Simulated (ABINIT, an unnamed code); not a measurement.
## A GW chain in ABINIT: CsI (Pm-3m)

Wanted: ground state, empty states, screening and self-energy for CsI (Pm-3m).

Program: ABINIT 10.8.3. Level of theory: PBE and many-body steps on it, plane waves. Results are calculated unless marked as measured.

### Step 1. Set-up

Symmetry: Pm-3m, No. 221, cubic system. Conventional cell: a = 4.567 Å, b = 4.567 Å, c = 4.567 Å, α = 90.00°, β = 90.00°, γ = 90.00°. Nearest to Cs lie 8 I at 3.95 Å. Nearest to I lie 8 Cs at 3.95 Å. Farther neighbours and most contacts between anions are not listed.

As a file:

```cif
data_structure
_symmetry_space_group_name_H-M 'P 1'
_symmetry_Int_Tables_number 1
_cell_length_a 4.5667
_cell_length_b 4.5667
_cell_length_c 4.5667
_cell_angle_alpha 90.000
_cell_angle_beta 90.000
_cell_angle_gamma 90.000
_cell_volume 95.24
loop_
_atom_site_label
_atom_site_type_symbol
_atom_site_fract_x
_atom_site_fract_y
_atom_site_fract_z
_atom_site_occupancy
Cs1 Cs 0.00000 0.00000 0.00000 1
I2 I 0.50000 0.50000 0.50000 1
```

The cell and positions come from the Crystallography Open Database and are kept as given unless a step says otherwise. Spin-orbit coupling is left out unless a step names it.

### Step 2. Ground state

This step: ABINIT 10.8.3; DFT, PBE, plane waves, norm-conserving pseudopotentials.

The ground-state density comes first.

Input file run.abi:

```
acell 3*1.0 Angstrom
rprim 
  4.566700000000 0.000000000000 0.000000000000
  0.000000000000 4.566700000000 0.000000000000
  0.000000000000 0.000000000000 4.566700000000
ntypat 2
znucl 55 53
natom 2
typat 1 2
xred 
  0.000000000000 0.000000000000 0.000000000000
  0.500000000000 0.500000000000 0.500000000000
pp_dirpath "pseudos"
pseudos "Cs.upf, I.upf"
ecut 31
ngkpt 4 4 4
nshiftk 1
shiftk 0 0 0
kptopt 1
chksymbreak 0
nband 13
occopt 1
tolvrs 1e-10
nstep 60
prtwf 0
optforces 0
optstress 0
indata_prefix "in"
outdata_prefix "out"
tmpdata_prefix "tmp"
```

Run with:

```sh
> OMP_NUM_THREADS=1 mpirun -n 4 abinit run.abi > log
```

Numbers of over 12 decimals in the logs are rounded to 6 here.

Log:

```text
.Version 10.8.3 of ABINIT. v10.8.2 released Aug 2026.

 Symmetries : space group Pm -3 m (#221); Bravais cP (primitive cubic)
================================================================================
 Values of the parameters that define the memory need of the present run
     intxc =       0    ionmov =       0      iscf =       7    lmnmax =       8
     lnmax =       8     mgfft =      45  mpssoang =       4    mqgrid =    3001
     natom =       2  nloc_mem =       1    nspden =       1   nspinor =       1
    nsppol =       1      nsym =      48    n1xccc =    2501    ntypat =       2
    occopt =       1   xclevel =       2
-    mband =          13        mffmem =           1         mkmem =           3
       mpw =        5320          nfft =       91125          nkpt =          10
================================================================================
  Rough estimation (10% accuracy) of disk space for files :
================================================================================

--------------------------------------------------------------------------------
------------- Echo of variables that govern the present computation ------------
--------------------------------------------------------------------------------
 -outvars: echo values of preprocessed input variables --------
            acell      1.8897261259E+00  1.8897261259E+00  1.8897261259E+00 Bohr

      chksymbreak           0
             ecut      3.10000000E+01 Hartree
-          fftalg         312

              ixc     -101130
              kpt      0.00000000E+00  0.00000000E+00  0.00000000E+00
                       2.50000000E-01  0.00000000E+00  0.00000000E+00
                       5.00000000E-01  0.00000000E+00  0.00000000E+00
                       2.50000000E-01  2.50000000E-01  0.00000000E+00
                       5.00000000E-01  2.50000000E-01  0.00000000E+00
                       5.00000000E-01  5.00000000E-01  0.00000000E+00
                       2.50000000E-01  2.50000000E-01  2.50000000E-01
                       5.00000000E-01  2.50000000E-01  2.50000000E-01
                       5.00000000E-01  5.00000000E-01  2.50000000E-01
                       5.00000000E-01  5.00000000E-01  5.00000000E-01
         kptrlatt        4    0    0      0    4    0      0    0    4
          kptrlen      3.45192492E+01
P           mkmem           3
            natom           2
            nband          13
            ngfft          45      45      45
             nkpt          10
            nstep          60
             nsym          48
           ntypat           2
              occ      2.000000  2.000000  2.000000  2.000000  2.000000  2.000000
                       2.000000  2.000000  0.000000  0.000000  0.000000  0.000000
                       0.000000
        optforces           0
        optstress           0
            prtwf           0
            rprim      4.5667000000E+00  0.0000000000E+00  0.0000000000E+00
                       0.0000000000E+00  4.5667000000E+00  0.0000000000E+00
[...]
spgroup         221

           tolvrs      1.00000000E-10

             xred      0.0000000000E+00  0.0000000000E+00  0.0000000000E+00
[...]
znucl       55.00000   53.00000

================================================================================

 chkinp: Checking input parameters for consistency.

================================================================================
== DATASET  1 ==================================================================
-   mpi_nproc: 4, omp_nthreads: 1 (-1 if OMP is not activated)

--- !DatasetInfo
iteration_state: {dtset: 1, }
dimensions: {natom: 2, nkpt: 10, mband: 13, nsppol: 1, nspinor: 1, nspden: 1, mpw: 5320, }
cutoff_energies: {ecut:  31.0, pawecutdg:  -1.0, }
electrons: {nelect:   1.60000000E+01, charge:   0.00000000E+00, occopt:   1.00000000E+00, tsmear:   1.00000000E-02, }

 Real(R)+Recip(G) space primitive vectors, cartesian coordinates (Bohr,Bohr^-1):
 R(1)=  8.6298123  0.0000000  0.0000000  G(1)=  0.1158774  0.0000000  0.0000000
 R(2)=  0.0000000  8.6298123  0.0000000  G(2)=  0.0000000  0.1158774  0.0000000
 R(3)=  0.0000000  0.0000000  8.6298123  G(3)=  0.0000000  0.0000000  0.1158774
 Unit cell volume ucvol=  6.4269371E+02 bohr^3
 Angles (23,13,12)=  9.00000000E+01  9.00000000E+01  9.00000000E+01 degrees

 getcut: wavevector=  0.0000  0.0000  0.0000  ngfft=  45  45  45
         ecut(hartree)=     31.000   => boxcut(ratio)=   2.03425

--- Pseudopotential description ------------------------------------------------
- Cs Generated using ONCVPSP code by D. R. Hamann
- 55.00000   9.00000  171031                  znucl, zion, pspdat
12 -101130 3 -1 2414                          pspcod,pspxc,lmax,lloc,mmax
     nproj     2     2     2     2
  pspatm : epsatm=   22.81663564
         --- l  ekb(1:nproj) -->
[...]
pspatm: atomic psp has been read  and splines computed

- I Generated using ONCVPSP code by D. R. Hamann
- 53.00000   7.00000  171031                  znucl, zion, pspdat
12 -101130 2 -1 1196                          pspcod,pspxc,lmax,lloc,mmax
     nproj     2     2     2     0
  pspatm : epsatm=   19.17056757
         --- l  ekb(1:nproj) -->
[...]
2    4.134838    0.711910
 pspatm: atomic psp has been read  and splines computed

   6.71795251E+02                                ecore*ucvol(ha*bohr**3)
--------------------------------------------------------------------------------

_setup2: Arith. and geom. avg. npw (full set) are    5296.047    5296.008

================================================================================

--- !BeginCycle
iteration_state: {dtset: 1, }
solver: {iscf: 7, nstep: 60, nline: 4, wfoptalg: 0, }
tolerances: {tolvrs: 1.00E-10, }

     iter   Etot(hartree)      deltaE(h)  residm     vres2
 ETOT  1  -36.409372414613    -3.641E+01 1.603E-02 7.945E+01
 ETOT  2  -36.426373695827    -1.700E-02 7.998E-04 2.697E+00
 ETOT  3  -36.426507158467    -1.335E-04 7.483E-04 2.923E-01
 ETOT  4  -36.426522400633    -1.524E-05 2.651E-04 9.044E-03
 ETOT  5  -36.426523025049    -6.244E-07 1.443E-04 1.939E-04
 ETOT  6  -36.426523056511    -3.146E-08 5.349E-05 7.819E-06
 ETOT  7  -36.426523059484    -2.973E-09 2.756E-05 1.104E-07
 ETOT  8  -36.426523059788    -3.033E-10 1.861E-05 4.914E-09
 ETOT  9  -36.426523059820    -3.283E-11 1.194E-05 2.615E-09
 ETOT 10  -36.426523059826    -5.208E-12 2.165E-05 1.860E-10
 ETOT 11  -36.426523059826    -7.887E-13 1.420E-05 8.099E-11

 At SCF step   11       vres2   =  8.10E-11 < tolvrs=  1.00E-10 =>converged.

--- !ResultsGS
iteration_state: {dtset: 1, }
comment   : Summary of ground state results
lattice_vectors:
- [  8.6298123,   0.0000000,   0.0000000, ]
- [  0.0000000,   8.6298123,   0.0000000, ]
- [  0.0000000,   0.0000000,   8.6298123, ]
lattice_lengths: [   8.62981,    8.62981,    8.62981, ]
lattice_angles: [ 90.000,  90.000,  90.000, ] # degrees, (23, 13, 12)
lattice_volume:   6.4269371E+02
convergence: {deltae: -7.887E-13, res2:  8.099E-11, residm:  1.420E-05, diffor:  0.000E+00, }
etotal    :  -3.64265231E+01
entropy   :   0.00000000E+00
fermie    :   5.05862538E-02
cartesian_stress_tensor: null
pressure_GPa: null
xred      :
- [  0.0000E+00,   0.0000E+00,   0.0000E+00, Cs]
- [  5.0000E-01,   5.0000E-01,   5.0000E-01,  I]
cartesian_forces: null
force_length_stats: {min: null, max: null, mean: null, }

 Integrated electronic density in atomic spheres:
 ------------------------------------------------
 Atom  Sphere_radius  Integrated_density
    1        2.00000          4.46203383
    2        2.00000          2.89347394
================================================================================

 ----iterations are completed or convergence reached----

 Mean square residual over all n,k,spin=   13.438E-08; max=  14.201E-06
 reduced coordinates (array xred) for    2 atoms
       0.000000000000      0.000000000000      0.000000000000
       0.500000000000      0.500000000000      0.500000000000
 rms dE/dt=  0.0000E+00; max dE/dt=  0.0000E+00; dE/dt below (all hartree)
    1       0.000000000000      0.000000000000      0.000000000000
    2       0.000000000000      0.000000000000      0.000000000000

 cartesian coordinates (angstrom) at end:
    1      0.000000     0.000000     0.000000
    2      2.283350     2.283350     2.283350
 length scales=  1.889726125908  1.889726125908  1.889726125908 bohr
              =  1.000000000000  1.000000000000  1.000000000000 angstroms
 prteigrs : about to open file out_EIG
 Fermi (or HOMO) energy (hartree) =   0.05059   Average Vxc (hartree)=  -0.28714
 Eigenvalues (hartree) for nkpt=  10  k points:
 kpt#   1, nband= 13, wtk=  0.01563, kpt=  0.0000  0.0000  0.0000 (reduced coord)
  -0.69853   -0.34094   -0.20967   -0.20967   -0.20967    0.04743    0.04743    0.04743
   0.19327    0.20470    0.20470    0.33663    0.33663
 prteigrs : prtvol=0 or 1, do not print more k-points.

--- !EnergyTerms
iteration_state     : {dtset: 1, }
comment             : Components of total free energy in Hartree
kinetic             :  8.35023050457756E+00
hartree             :  4.04658032339116E+00
xc                  : -1.09038197485023E+01
Ewald energy        : -2.72249608835930E+01
psp_core            :  1.04528057630012E+00
local_psp           : -1.69333589350850E+01
non_local_psp       :  5.19352510308495E+00
total_energy        : -3.64265230598265E+01
total_energy_eV     : -9.91216188579072E+02
band_energy         : -3.19734720522941E+00

== END DATASET(S) ==============================================================
================================================================================

 -outvars: echo values of variables after computation  --------
           etotal     -3.6426523060E+01
            nband          13
             nkpt          10
          spgroup         221
 [... the other variables as echoed above ...]

 Calculation completed.
```

Elapsed: 12 s, on 4 MPI ranks of Intel Xeon 6975P-C (Granite Rapids), shared host; peak memory 0.37 GiB.

Numbers from this step:

```
total energy               : -991.2162 eV
gap                        : 3.883 eV
k of the valence top       : 0.5, 0.5, 0
k of the conduction bottom : 0, 0, 0
least direct gap           : 3.969 eV
```

The gap is indirect, with the least direct gap 0.09 eV higher.

### Step 3. Empty states on the mesh, 4×4×4 mesh, 511 bands

The sums over transitions need many empty states on a uniform mesh; this step solves for them.

run.abi: that of step 2 with these lines changed.

```diff
@@ -20,9 +20,10 @@
 chksymbreak 0
-nband 13
-occopt 1
-tolvrs 1e-10
+iscf -2
+irdden 1
+istwfk *1
+nband 511
+nbdbuf 46
+tolwfr 1e-09
 nstep 60
-prtwf 0
-optforces 0
-optstress 0
+prtvol 0
 indata_prefix "in"
```

Log:

```text
.Version 10.8.3 of ABINIT. v10.8.2 released Aug 2026.

 Symmetries : space group Pm -3 m (#221); Bravais cP (primitive cubic)
[... echo of the input left out ...]
== DATASET  1 ==================================================================
-   mpi_nproc: 4, omp_nthreads: 1 (-1 if OMP is not activated)

--- !DatasetInfo
iteration_state: {dtset: 1, }
dimensions: {natom: 2, nkpt: 10, mband: 511, nsppol: 1, nspinor: 1, nspden: 1, mpw: 5400, }
cutoff_energies: {ecut:  31.0, pawecutdg:  -1.0, }
electrons: {nelect:   1.60000000E+01, charge:   0.00000000E+00, occopt:   1.00000000E+00, tsmear:   1.00000000E-02, }

 Real(R)+Recip(G) space primitive vectors, cartesian coordinates (Bohr,Bohr^-1):
 R(1)=  8.6298123  0.0000000  0.0000000  G(1)=  0.1158774  0.0000000  0.0000000
 R(2)=  0.0000000  8.6298123  0.0000000  G(2)=  0.0000000  0.1158774  0.0000000
 R(3)=  0.0000000  0.0000000  8.6298123  G(3)=  0.0000000  0.0000000  0.1158774
 Unit cell volume ucvol=  6.4269371E+02 bohr^3
 Angles (23,13,12)=  9.00000000E+01  9.00000000E+01  9.00000000E+01 degrees

 getcut: wavevector=  0.0000  0.0000  0.0000  ngfft=  45  45  45
         ecut(hartree)=     31.000   => boxcut(ratio)=   2.03425

--- Pseudopotential description ------------------------------------------------
- Cs Generated using ONCVPSP code by D. R. Hamann
- 55.00000   9.00000  171031                  znucl, zion, pspdat
12 -101130 3 -1 2414                          pspcod,pspxc,lmax,lloc,mmax
     nproj     2     2     2     2
  pspatm : epsatm=   22.81663564
         --- l  ekb(1:nproj) -->
             0    6.176104    0.756334
             1    6.263084    0.786397
             2    3.737592    0.906929
[...]
pspatm: atomic psp has been read  and splines computed

- I Generated using ONCVPSP code by D. R. Hamann
- 53.00000   7.00000  171031                  znucl, zion, pspdat
12 -101130 2 -1 1196                          pspcod,pspxc,lmax,lloc,mmax
     nproj     2     2     2     0
  pspatm : epsatm=   19.17056757
         --- l  ekb(1:nproj) -->
[...]
pspatm: atomic psp has been read  and splines computed

--------------------------------------------------------------------------------

================================================================================
 prteigrs : about to open file out_EIG
 Non-SCF case, kpt    1 (  0.00000  0.00000  0.00000), residuals and eigenvalues=
  1.57E-10  3.03E-10  1.30E-10  1.21E-10  1.77E-10  6.08E-11  9.03E-11  1.74E-10
  1.72E-10  1.04E-10  1.61E-10  6.70E-11  1.15E-10  2.13E-10  9.85E-11  1.98E-10
  1.63E-10  2.32E-10  4.17E-10  2.07E-10  2.63E-10  3.72E-10  9.96E-11  1.54E-10
[...]
1.11E-04  6.72E-05  2.49E-03  3.81E-03  8.30E-04  1.13E-03  1.26E-03
 -6.9853E-01 -3.4094E-01 -2.0967E-01 -2.0967E-01 -2.0967E-01  4.7430E-02
  4.7430E-02  4.7430E-02  1.9327E-01  2.0470E-01  2.0470E-01  3.3663E-01
  3.3663E-01  3.3663E-01  4.2726E-01  4.2726E-01  4.7388E-01  4.7388E-01
[...]
6.2626E+00  6.2867E+00  6.2868E+00  6.2883E+00  6.2898E+00  6.2901E+00
  6.2906E+00  6.2913E+00  6.2957E+00  6.3065E+00  6.3282E+00  6.3308E+00
  6.3411E+00
 prteigrs : prtvol=0 or 1, do not print more k-points.

--- !ResultsGS
iteration_state: {dtset: 1, }
comment   : Summary of ground state results
lattice_vectors:
- [  8.6298123,   0.0000000,   0.0000000, ]
- [  0.0000000,   8.6298123,   0.0000000, ]
- [  0.0000000,   0.0000000,   8.6298123, ]
lattice_lengths: [   8.62981,    8.62981,    8.62981, ]
lattice_angles: [ 90.000,  90.000,  90.000, ] # degrees, (23, 13, 12)
lattice_volume:   6.4269371E+02
convergence: {deltae:  0.000E+00, res2:  0.000E+00, residm:  9.975E-10, diffor:  0.000E+00, }
etotal    :  -3.64265231E+01
entropy   :   0.00000000E+00
fermie    :   5.05862538E-02
cartesian_stress_tensor: null
pressure_GPa: null
xred      :
- [  0.0000E+00,   0.0000E+00,   0.0000E+00, Cs]
- [  5.0000E-01,   5.0000E-01,   5.0000E-01,  I]
cartesian_forces: null
force_length_stats: {min: null, max: null, mean: null, }

 Integrated electronic density in atomic spheres:
 ------------------------------------------------
 Atom  Sphere_radius  Integrated_density
[...]
================================================================================

 ----iterations are completed or convergence reached----

 Mean square residual over all n,k,spin=   33.130E-11; max=  99.748E-11
 reduced coordinates (array xred) for    2 atoms
       0.000000000000      0.000000000000      0.000000000000
       0.500000000000      0.500000000000      0.500000000000

 cartesian coordinates (angstrom) at end:
    1      0.000000     0.000000     0.000000
    2      2.283350     2.283350     2.283350
 length scales=  1.889726125908  1.889726125908  1.889726125908 bohr
              =  1.000000000000  1.000000000000  1.000000000000 angstroms
 prteigrs : about to open file out_EIG
 Eigenvalues (hartree) for nkpt=  10  k points:
 kpt#   1, nband=511, wtk=  0.01563, kpt=  0.0000  0.0000  0.0000 (reduced coord)
[...]
6.14697    6.15650    6.15651    6.15652    6.15961    6.21834    6.21841    6.21864
   6.24339    6.26162    6.26261    6.28671    6.28677    6.28831    6.28976    6.29014
   6.29057    6.29134    6.29573    6.30653    6.32815    6.33084    6.34111
 prteigrs : prtvol=0 or 1, do not print more k-points.

== END DATASET(S) ==============================================================
================================================================================

 -outvars: echo values of variables after computation  --------
            nband         511
             nkpt          10
          spgroup         221
 [... the other variables as echoed above ...]

 Calculation completed.
```

Wall time 16 min (4 MPI ranks); peak memory 0.77 GiB.

Numbers from this step:

- gap: 3.883 eV
- k of the valence top: 0.5, 0.5, 0
- k of the conduction bottom: 0, 0, 0
- least direct gap: 3.969 eV
- k points computed: 10
- lowest point of the top converged band, above the valence top: 153.3272 eV

On this mesh the gap is 3.883 eV.

(Continued in part 2 of 2.)

[Paths, hosts, dates, memory and timing lines, banners, echoed tables and standing remarks are left out of the program output.]

[Logs are printed without paths, hosts, clocks, repeated set-up lines and the standing remarks that a program may print on its own settings, such as how far it seeks lower states.]

[Runs of the session that timed out or met a known fault of the program may be left out.]

[Hosts, paths, dates, database ids (printed as entryN), source tags and the programs' standing remarks are cut or masked in the printed files.]

[G0W0 gaps are taken among the corrected bands and points alone; a level outside them can change the order at an edge.]

[Where the unnamed code stands beside ABINIT at settings called matched, ABINIT's density can come from a denser mesh and the files from another edition; pairs whose starting gaps differed by over 0.03 eV were left out, so agreement reads better than it is.]
